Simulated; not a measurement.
Computed results, one entry a study.

```cif
data_agbr
_symmetry_space_group_name_H-M 'Fm-3m'
_symmetry_Int_Tables_number 225
_cell_length_a 5.8408
_cell_length_b 5.8408
_cell_length_c 5.8408
_cell_angle_alpha 90.000
_cell_angle_beta 90.000
_cell_angle_gamma 90.000
_cell_volume 199.26
loop_
_atom_site_label
_atom_site_type_symbol
_atom_site_symmetry_multiplicity
_atom_site_Wyckoff_symbol
_atom_site_fract_x
_atom_site_fract_y
_atom_site_fract_z
_atom_site_occupancy
Ag1 Ag 4 a 0.00000 0.00000 0.00000 1
Br1 Br 4 b 0.50000 0.00000 0.00000 1
_calc_subject 'AgBr (Fm-3m): phonons and vibrational spectra'
_calc_method 'DFT PBE, scalar-relativistic, plane waves, PAW'
_calc_program 'unnamed code'
_calc_settings_of_one_run 'cutoff 420 eV, 8×8×8 k-mesh, 4×4×4 q-mesh, fixed occupations'
_calc_cost '4 runs, 1.7 min in all on 4 threads of Arm Neoverse V2, shared host (the runs of this entry)'
_calc_notes 'The database entry behind the starting cell differs from later determinations by our own check (about 0.6 % short of the room-temperature cell). With the macroscopic field of the longitudinal modes the top of the zone-centre spectrum lies at 115 cm⁻¹, against 68 cm⁻¹ without it. These are harmonic frequencies at zero temperature: anharmonic shifts, linewidths and thermal expansion are left out.'
_calc_space_group_after_relaxation_within_0p01_a 'Fm-3m'
_calc_volume_per_atom '24.9 Å³'
_calc_gap_on_the_k_mesh '0.688 eV'
_calc_highest_optical_mode_at_the_zone_centre_no_lo_to_term '67.7 cm⁻¹'
_calc_top_of_the_zone_centre_spectrum_with_the_field '115 cm⁻¹'
_calc_lowest_optical_zone_centre_mode '67.7 cm⁻¹'
_calc_mean_high_frequency_dielectric_constant '5.92'
_calc_mean_static_dielectric_constant '17.1'
_calc_largest_born_charge_third_of_the_trace '1.54 e'
_calc_lowest_mode_on_the_q_mesh_acoustic_modes_at_gamma_apart '14.3 cm⁻¹'
_calc_highest_frequency_on_the_path_or_at_a_solved_wavevector '119 cm⁻¹'
_calc_zero_point_energy_per_atom '12.3 meV'
_calc_heat_capacity_at_300_k '24.7 J/(mol atoms K)'
_calc_vibrational_entropy_at_300_k '56.5 J/(mol atoms K)'
_calc_debye_temperature_second_moment '134 K'
_calc_imaginary_modes_on_the_4x4x4_q_mesh 'none'
```

[Logs are printed without paths, hosts, clocks, repeated set-up lines and the standing remarks that a program may print on its own settings, such as how far it seeks lower states.]

[Hosts, paths, dates, database ids (printed as entryN), source tags and the programs' standing remarks are cut or masked in the printed files.]
